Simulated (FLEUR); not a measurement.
**Fe2B: parallel and opposed starts**

Does Fe2B prefer parallel or opposed moments?

Method: LDA (VWN); all-electron FLAPW, Dirac cores, scalar-relativistic bands, in FLEUR MaX-R8.1.

Experimental background.

For Fe2B, tetragonal CuAl2-type (quoted from earlier experiment), “Structural transformation and magnetic properties of (Fe0.7Co0.3)2B alloys doped with 5d elements: A combined first-principles and experimental study” (2021, arxiv:2104.13724) quotes earlier work: moment (total moment per 3d atom) about 1.9 μB [rounded literature value quoted in introduction; per 3d atom, temperature not stated].

The database entry behind the starting cell differs from later determinations by our own check (0.1 to 0.3 % short, probably kX units), so it need not match the best structure at ambient conditions.

### 1. Set-up

The structure is tetragonal, space group I4/mcm (No. 140). The conventional cell has a = 5.099 Å, b = 5.099 Å, c = 4.240 Å, α = 90.00°, β = 90.00°, γ = 90.00°. Fe has 4 B at 2.18 Å and 3 Fe at 2.41 to 2.43 Å nearest. B has 2 B at 2.12 Å and 8 Fe at 2.18 Å nearest. Farther neighbours are not listed.

Coordinates:

```
Fe B
1.0
    -2.54950    2.54950    2.12000
     2.54950   -2.54950    2.12000
     2.54950    2.54950   -2.12000
Fe B
4 2
Direct
  0.16700 0.66700 0.83400
  0.33300 0.16700 0.50000
  0.83300 0.33300 0.16600
  0.66700 0.83300 0.50000
  0.75000 0.75000 0.00000
  0.25000 0.25000 0.00000
```

### 2. Order 1, typed as ferro ++++

The parallel start comes first: it shows whether parallel moments hold.

inpgen writes inp.xml from crystal.txt; cutoffs, mixing, functional, smearing and local orbitals are then set in the file. The k list default-1 (kpts.xml, not shown) is a Γ-centred 8×8×8 mesh; where the ranks do not divide the number of points, some are split in two of half the weight.

The input, inp.xml:

```
<?xml version="1.0" encoding="UTF-8" standalone="no"?>
<fleurInput fleurInputVersion="0.39">
   <comment>
      Fe2B
   </comment>
   <calculationSetup>
      <cutoffs Kmax="4.0" Gmax="12.0" GmaxXC="12.0" numbands="0"/>
      <scfLoop itmax="90" minDistance="0.00002" maxIterBroyd="15" imix="Anderson" alpha="0.05" precondParam="0.0" spinf="2.0" sdNocoIR="T"/>
      <coreElectrons ctail="T" frcor="F" kcrel="0" coretail_lmax="0"/>
      <xcFunctional name="vwn" relativisticCorrections="F"/>
      <magnetism jspins="2"/>
      <soc l_soc="F" theta="0.0" phi="0.0" spav="F"/>
      <expertModes spex="0" secvar="F"/>
      <geometryOptimization l_f="F" forcealpha="1.0" forcemix="BFGS" epsdisp="0.00001" epsforce="0.00001"/>
      <ldaU l_linMix="F" mixParam="0.05" spinf="1.0"/>
   </calculationSetup>
   <cell>
      <bzIntegration valenceElectrons="70.0" mode="hist" fermiSmearingEnergy="0.00183747">
         <kPointListSelection listName="default-1"/>
         <xi:include xmlns:xi="http://www.w3.org/2001/XInclude" href="kpts.xml"> </xi:include>
      </bzIntegration>
      <xi:include xmlns:xi="http://www.w3.org/2001/XInclude" href="sym.xml"> </xi:include>
      <bulkLattice scale="1.0">
         <bravaisMatrix>
            <row-1>   -4.8178567546676998     4.8178567546676998     4.0062193841519997</row-1>
            <row-2>    4.8178567546676998    -4.8178567546676998     4.0062193841519997</row-2>
            <row-3>    4.8178567546676998     4.8178567546676998    -4.0062193841519997</row-3>
         </bravaisMatrix>
      </bulkLattice>
   </cell>
   <atomSpecies>
      <species name="Iron (Fe) 2.801" element="Fe" atomicNumber="26">
         <mtSphere radius="2.05" gridPoints="677" logIncrement="0.018"/>
         <atomicCutoffs lmax="8" lnonsphr="6"/>
         <electronConfig flipSpins="F">
            <coreConfig>(1s1/2) (2s1/2) (2p1/2) (2p3/2)</coreConfig>
            <valenceConfig>(3s1/2) (3p1/2) (3p3/2) (4s1/2) (3d3/2) (3d5/2)</valenceConfig>
            <stateOccupation state="(3d3/2)" spinUp="1.4005" spinDown="0.9995"/>
            <stateOccupation state="(3d5/2)" spinUp="3.0" spinDown="0.6"/>
         </electronConfig>
         <energyParameters s="4" p="4" d="3" f="4"/>
         <lo type="SCLO" l="0" n="3" eDeriv="0"/>
         <lo type="SCLO" l="1" n="3" eDeriv="0"/>
      </species>
      <species name="Boron (B)" element="B" atomicNumber="5">
         <mtSphere radius="1.95" gridPoints="645" logIncrement="0.016"/>
         <atomicCutoffs lmax="8" lnonsphr="6"/>
         <electronConfig flipSpins="F">
            <coreConfig>(1s1/2)</coreConfig>
            <valenceConfig>(2s1/2) (2p1/2) (2p3/2)</valenceConfig>
            <stateOccupation state="(2p1/2)" spinUp="0.166667" spinDown="0.166667"/>
            <stateOccupation state="(2p3/2)" spinUp="0.333333" spinDown="0.333333"/>
         </electronConfig>
         <energyParameters s="2" p="2" d="3" f="4"/>
      </species>
   </atomSpecies>
   <atomGroups>
      <atomGroup species="Iron (Fe) 2.801">
         <relPos label="                   1">.1670000000 -.3330000000 -.1660000000</relPos>
         <relPos label="                   2">.3330000000 .1670000000 1.000/2.000</relPos>
         <relPos label="                   3">-.1670000000 .3330000000 .1660000000</relPos>
         <relPos label="                   4">-.3330000000 -.1670000000 1.000/2.000</relPos>
         <force calculate="T" relaxXYZ="TTT"/>
      </atomGroup>
      <atomGroup species="Boron (B)">
         <relPos label="                   5">-1.000/4.000 -1.000/4.000 .0000000000</relPos>
         <relPos label="                   6">1.000/4.000 1.000/4.000 .0000000000</relPos>
         <force calculate="T" relaxXYZ="TTT"/>
      </atomGroup>
   </atomGroups>
   <output dos="F" band="F" slice="F">
      <bandDOS minEnergy="-.5*Htr" maxEnergy="0.5*Htr" sigma="0.015" storeEVData="T"/>
      <plotting iplot="0" polar="F">
         <plot TwoD="T" vec1="  1.0  0.0  0.0" vec2="  0.0  1.0  0.0" vec3="  0.0  0.0  1.0" zero="  0.0  0.0  0.0" file="plot"/>
      </plotting>
      <moessbauerParams electricFieldGradient="F" isomerShift="F" coreHyperfine="F" valenceHyperfine="F"/>
   </output>
</fleurInput>
```

The input, crystal.txt:

```
Fe2B
&input film=F cartesian=F /
-2.54950000000  2.54950000000  2.12000000000
2.54950000000  -2.54950000000  2.12000000000
2.54950000000  2.54950000000  -2.12000000000
1.8897261246
1.0 1.0 1.0

6
26 0.16700000000  0.66700000000  0.83400000000 : 2.801
26 0.33300000000  0.16700000000  0.50000000000 : 2.801
26 0.83300000000  0.33300000000  0.16600000000 : 2.801
26 0.66700000000  0.83300000000  0.50000000000 : 2.801
5 0.75000000000  0.75000000000  0.00000000000
5 0.25000000000  0.25000000000  0.00000000000

&kpt div1=8 div2=8 div3=8 gamma=T /
```

Started as:

```bash
$ OMP_NUM_THREADS=1 inpgen -f crystal.txt > inpgen.log  # inp.xml is then edited as shown
$ OMP_NUM_THREADS=1 mpirun -n 4 fleur_MPI > fleur.log
```

The log of the run:

```text
Welcome to FLEUR        (www.flapw.de)
      MaX-Release 8.1          (www.max-centre.eu)

 ========== k-point set info ==========
 Selected k-point list: default-1
 k-point list type: mesh
 0 x 0 x 0
 Number of k points: 60

 ------------Calculation Setup---------------------------
 Number of MPI-tasks      :            4
 Number of PE/node        :            4
 Number of OMP-threads    :            1
 k-points in parallel     :            4
 pe's per k-point         :            1
 No of k-point loops      :           15
 Eigenvalue solver        :       lapack
 Number of basis functions:          457
 Approximate size of matrices (H+S) per k-point:         0.003 GB
 --------------------------------------------------------
Nuclear radius smaller than smallest radial mesh point for atom type 2 -- skipping its core isomer shift
 Iteration:     1   Distance:      19.10710021 me/bohr^3
Nuclear radius smaller than smallest radial mesh point for atom type 2 -- skipping its core isomer shift
 Iteration:     2   Distance:      14.99655229 me/bohr^3
Nuclear radius smaller than smallest radial mesh point for atom type 2 -- skipping its core isomer shift
 Iteration:     3   Distance:      11.33210078 me/bohr^3
Nuclear radius smaller than smallest radial mesh point for atom type 2 -- skipping its core isomer shift
 Iteration:     4   Distance:      11.24430222 me/bohr^3
Nuclear radius smaller than smallest radial mesh point for atom type 2 -- skipping its core isomer shift
 Iteration:     5   Distance:       5.57150777 me/bohr^3
Nuclear radius smaller than smallest radial mesh point for atom type 2 -- skipping its core isomer shift
 Iteration:     6   Distance:       5.33667752 me/bohr^3
Nuclear radius smaller than smallest radial mesh point for atom type 2 -- skipping its core isomer shift
 Iteration:     7   Distance:       2.87163185 me/bohr^3
Nuclear radius smaller than smallest radial mesh point for atom type 2 -- skipping its core isomer shift
 Iteration:     8   Distance:       2.59263154 me/bohr^3
Nuclear radius smaller than smallest radial mesh point for atom type 2 -- skipping its core isomer shift
 Iteration:     9   Distance:       1.51522818 me/bohr^3
Nuclear radius smaller than smallest radial mesh point for atom type 2 -- skipping its core isomer shift
 Iteration:    10   Distance:       0.67419350 me/bohr^3
Nuclear radius smaller than smallest radial mesh point for atom type 2 -- skipping its core isomer shift
 Iteration:    11   Distance:       0.48897575 me/bohr^3
Nuclear radius smaller than smallest radial mesh point for atom type 2 -- skipping its core isomer shift
 Iteration:    12   Distance:       0.35402304 me/bohr^3
Nuclear radius smaller than smallest radial mesh point for atom type 2 -- skipping its core isomer shift
 Iteration:    13   Distance:       0.05182024 me/bohr^3
Nuclear radius smaller than smallest radial mesh point for atom type 2 -- skipping its core isomer shift
 Iteration:    14   Distance:       0.09747648 me/bohr^3
Nuclear radius smaller than smallest radial mesh point for atom type 2 -- skipping its core isomer shift
 Iteration:    15   Distance:       0.01173485 me/bohr^3
Nuclear radius smaller than smallest radial mesh point for atom type 2 -- skipping its core isomer shift
 Iteration:    16   Distance:       0.01124916 me/bohr^3
Nuclear radius smaller than smallest radial mesh point for atom type 2 -- skipping its core isomer shift
 Iteration:    17   Distance:       0.00802283 me/bohr^3
Nuclear radius smaller than smallest radial mesh point for atom type 2 -- skipping its core isomer shift
 Iteration:    18   Distance:       0.00544772 me/bohr^3
Nuclear radius smaller than smallest radial mesh point for atom type 2 -- skipping its core isomer shift
 Iteration:    19   Distance:       0.00306849 me/bohr^3
Nuclear radius smaller than smallest radial mesh point for atom type 2 -- skipping its core isomer shift
 Iteration:    20   Distance:       0.00142754 me/bohr^3
Nuclear radius smaller than smallest radial mesh point for atom type 2 -- skipping its core isomer shift
 Iteration:    21   Distance:       0.00218859 me/bohr^3
Nuclear radius smaller than smallest radial mesh point for atom type 2 -- skipping its core isomer shift
 Iteration:    22   Distance:       0.00034011 me/bohr^3
Nuclear radius smaller than smallest radial mesh point for atom type 2 -- skipping its core isomer shift
 Iteration:    23   Distance:       0.00006842 me/bohr^3
Nuclear radius smaller than smallest radial mesh point for atom type 2 -- skipping its core isomer shift
 Iteration:    24   Distance:       0.00013957 me/bohr^3
Nuclear radius smaller than smallest radial mesh point for atom type 2 -- skipping its core isomer shift
 Iteration:    25   Distance:       0.00002037 me/bohr^3
Nuclear radius smaller than smallest radial mesh point for atom type 2 -- skipping its core isomer shift
 Iteration:    26   Distance:       0.00000439 me/bohr^3

 ********************************************************************
 Run finished successfully
 Stop message:
   all done
 ********************************************************************

--- out.xml (last complete iteration) ---
<iteration numberForCurrentRun="   26" overallNumber="   26">
         <energyParameters units="Htr">
            <atomicEP atomType="1" spin="1" branch="4s" branchLowest="-2.76" branchHighest="2.74" value="0.1903355793"/>
            <atomicEP atomType="1" spin="1" branch="4p" branchLowest="-1.50" branchHighest="3.38" value="0.3159531219"/>
            <atomicEP atomType="1" spin="1" branch="3d" branchLowest="-9.99" branchHighest="0.54" value="0.3180806483"/>
            <atomicEP atomType="1" spin="1" branch="4f" branchLowest="-9.99" branchHighest="4.24" value="0.6240320862"/>
            <loAtomicEP atomType="1" spin="1" branch="3s" branchLowest="-29.39" branchHighest="-2.76" value="-2.7884290645"/>
            <loAtomicEP atomType="1" spin="1" branch="3p" branchLowest="-24.98" branchHighest="-1.50" value="-1.5559121661"/>
            <atomicEP atomType="2" spin="1" branch="2s" branchLowest="-5.89" branchHighest="1.26" value="0.0969568672"/>
            <atomicEP atomType="2" spin="1" branch="2p" branchLowest="-9.99" branchHighest="1.28" value="0.2733068979"/>
            <atomicEP atomType="2" spin="1" branch="3d" branchLowest="-9.99" branchHighest="3.55" value="0.4988656626"/>
            <atomicEP atomType="2" spin="1" branch="4f" branchLowest="-9.99" branchHighest="5.80" value="0.6598507889"/>
            <atomicEP atomType="1" spin="2" branch="4s" branchLowest="-2.69" branchHighest="2.80" value="0.2023302544"/>
            <atomicEP atomType="1" spin="2" branch="4p" branchLowest="-1.43" branchHighest="3.43" value="0.3264105604"/>
            <atomicEP atomType="1" spin="2" branch="3d" branchLowest="-9.99" branchHighest="0.62" value="0.3644092513"/>
            <atomicEP atomType="1" spin="2" branch="4f" branchLowest="-9.99" branchHighest="4.29" value="0.6330997038"/>
            <loAtomicEP atomType="1" spin="2" branch="3s" branchLowest="-29.35" branchHighest="-2.69" value="-2.7143169412"/>
            <loAtomicEP atomType="1" spin="2" branch="3p" branchLowest="-24.95" branchHighest="-1.43" value="-1.4842765675"/>
            <atomicEP atomType="2" spin="2" branch="2s" branchLowest="-5.89" branchHighest="1.24" value="0.0914192413"/>
            <atomicEP atomType="2" spin="2" branch="2p" branchLowest="-9.99" branchHighest="1.27" value="0.2685241576"/>
            <atomicEP atomType="2" spin="2" branch="3d" branchLowest="-9.99" branchHighest="3.54" value="0.4953182113"/>
            <atomicEP atomType="2" spin="2" branch="4f" branchLowest="-9.99" branchHighest="5.79" value="0.6563559625"/>
         </energyParameters>
         <bandgap value="0.0001354986" units="eV"/>
         <sumValenceSingleParticleEnergies value="-47.0793755012" units="Htr"/>
         <FermiEnergy value="0.4190622025" units="Htr"/>
         <valenceDensity>
            <mtCharges spin="1">
               <mtCharge atomType="1" total="8.0570944" s="1.1217278" p="3.1174423" d="3.8082897" f="0.0080597"/>
               <mtCharge atomType="2" total="1.1474608" s="0.4055495" p="0.6684493" d="0.0582156" f="0.0116673"/>
            </mtCharges>
            <mtCharges spin="2">
               <mtCharge atomType="1" total="6.2747894" s="1.1205753" p="3.1246635" d="2.0208653" f="0.0074516"/>
               <mtCharge atomType="2" total="1.2543610" s="0.4287772" p="0.7617644" d="0.0533164" f="0.0084621"/>
            </mtCharges>
            <spinDependentCharge spin="1" total="38.4424285" interstitial="3.9191292" mtSpheres="34.5232993"/>
            <spinDependentCharge spin="2" total="31.5575715" interstitial="3.9496916" mtSpheres="27.6078798"/>
            <totalCharge value="70.0000000000"/>
         </valenceDensity>
         <coreStates atomType="     1" atomicNumber=" 26" spin="1" kinEnergy="    572.9500828860" eigValSum="   -360.2291170113" lostElectrons=" 0.000000">
            <state n="1" l="0" j="0.5" energy="-255.8964085941" weight="1.0000000000"/>
            <state n="2" l="0" j="0.5" energy="-29.3899782777" weight="1.0000000000"/>
            <state n="2" l="1" j="0.5" energy="-25.2856850274" weight="1.0000000000"/>
            <state n="2" l="1" j="1.5" energy="-24.8285225560" weight="2.0000000000"/>
         </coreStates>
         <coreStates atomType="     1" atomicNumber=" 26" spin="2" kinEnergy="    573.2857149563" eigValSum="   -360.1075811927" lostElectrons=" 0.000000">
            <state n="1" l="0" j="0.5" energy="-255.8961974222" weight="1.0000000000"/>
            <state n="2" l="0" j="0.5" energy="-29.3533818003" weight="1.0000000000"/>
            <state n="2" l="1" j="0.5" energy="-25.2579311273" weight="1.0000000000"/>
            <state n="2" l="1" j="1.5" energy="-24.8000354215" weight="2.0000000000"/>
         </coreStates>
         <coreStates atomType="     2" atomicNumber="  5" spin="1" kinEnergy="     10.6727718453" eigValSum="     -5.8866226040" lostElectrons=" 0.000014">
            <state n="1" l="0" j="0.5" energy="-5.8866226040" weight="1.0000000000"/>
         </coreStates>
         <coreStates atomType="     2" atomicNumber="  5" spin="2" kinEnergy="     10.6680918378" eigValSum="     -5.8893810473" lostElectrons=" 0.000014">
            <state n="1" l="0" j="0.5" energy="-5.8893810473" weight="1.0000000000"/>
         </coreStates>
         <allElectronCharges>
            <spinDependentCharge spin="1" total="60.4424285" interstitial="3.9191545" mtSpheres="56.5232740"/>
            <spinDependentCharge spin="2" total="53.5575715" interstitial="3.9497171" mtSpheres="49.6078544"/>
            <totalCharge value="113.9999999903"/>
         </allElectronCharges>
         <magneticMomentsInMTSpheres units="muBohr">
            <globalMagMoment atomType="1" vec="0.00000   0.00000   1.78230"/>
            <localMagMoment atomType="1" vec="0.00000   0.00000   1.78230"/>
            <globalMagMoment atomType="2" vec="0.00000   0.00000  -0.10690"/>
            <localMagMoment atomType="2" vec="0.00000   0.00000  -0.10690"/>
         </magneticMomentsInMTSpheres>
         <moessbauerParams unitsHFF="kG" unitsIS="e/bohr^3" unitsEFG="Htr/bohr^2">
         </moessbauerParams>
         <totalEnergy value="    -5131.6910451791" units="Htr">
            <sumOfEigenvalues value="    -2951.9781756200">
               <coreElectrons value="-2904.8988001188"/>
               <valenceElectrons value="-47.0793755012"/>
            </sumOfEigenvalues>
            <densityCoulombPotentialIntegral value="-7855.4027892116"/>
            <densityEffectivePotentialIntegral value="-8149.7292682116"/>
            <chargeDenXCDenIntegral value="-222.4103037966"/>
            <FockExchangeEnergyValence value="0.0000000000"/>
            <FockExchangeEnergyCore value="0.0000000000"/>
            <atomTypeDependentContributions atomType="1">
               <electronNucleiInteractionDifferentMTs value="6060.7435844294"/>
               <MadelungTerm value="-58.9130501055"/>
            </atomTypeDependentContributions>
            <atomTypeDependentContributions atomType="2">
               <electronNucleiInteractionDifferentMTs value="56.4098486762"/>
               <MadelungTerm value="-3.2639561571"/>
            </atomTypeDependentContributions>
            <tkbTimesEntropy value="0.0015732751"/>
            <freeEnergy value="-5131.6926184543"/>
            <extrapolationTo0K value="-5131.6918318167"/>
         </totalEnergy>
         <densityConvergence units="me/bohr^3">
            <chargeDensity spin="1" distance="0.0000026586"/>
            <chargeDensity spin="2" distance="0.0000023448"/>
            <overallChargeDensity distance="0.0000024237"/>
            <spinDensity distance="0.0000043883"/>
         </densityConvergence>
      </iteration>
```

It took 45 s on 4 MPI ranks of Intel Xeon 6975P-C (Granite Rapids), shared host; peak memory 0.3 GiB; 3 min of CPU time.

Spin moment in the muffin-tin sphere by atom:

| atom | spin moment in the muffin-tin sphere (μB) |
| --- | --- |
| Fe1 | 1.78 |
| Fe2 | 1.78 |
| Fe3 | 1.78 |
| Fe4 | 1.78 |
| B5 | -0.11 |
| B6 | -0.11 |

This step gave:

```yaml
free_energy: -139640.4699 eV
program_s_band_gap_on_this_mesh_in_a_metal_only_a_level_spacing: 1.35e-4 eV
magnetization: 6.885 μB
final_state: ferromagnetic, with opposed induced moments
```

After 26 cycles the largest moment stands at 1.78 μB.

(Continued in part 2 of 3.)

[Logs and program files are shortened in this print: banners, set-up blocks, solver, clock and traceback lines can be left out without a mark of their own.]

[Logs are printed without paths, hosts, clocks, repeated set-up lines and the standing remarks that a program may print on its own settings, such as how far it seeks lower states.]

[Hosts, paths, dates, database ids (printed as entryN), source tags and the programs' standing remarks are cut or masked in the printed files.]

[Where a cell is said to come from a database of computed structures, the database is the Materials Project.]
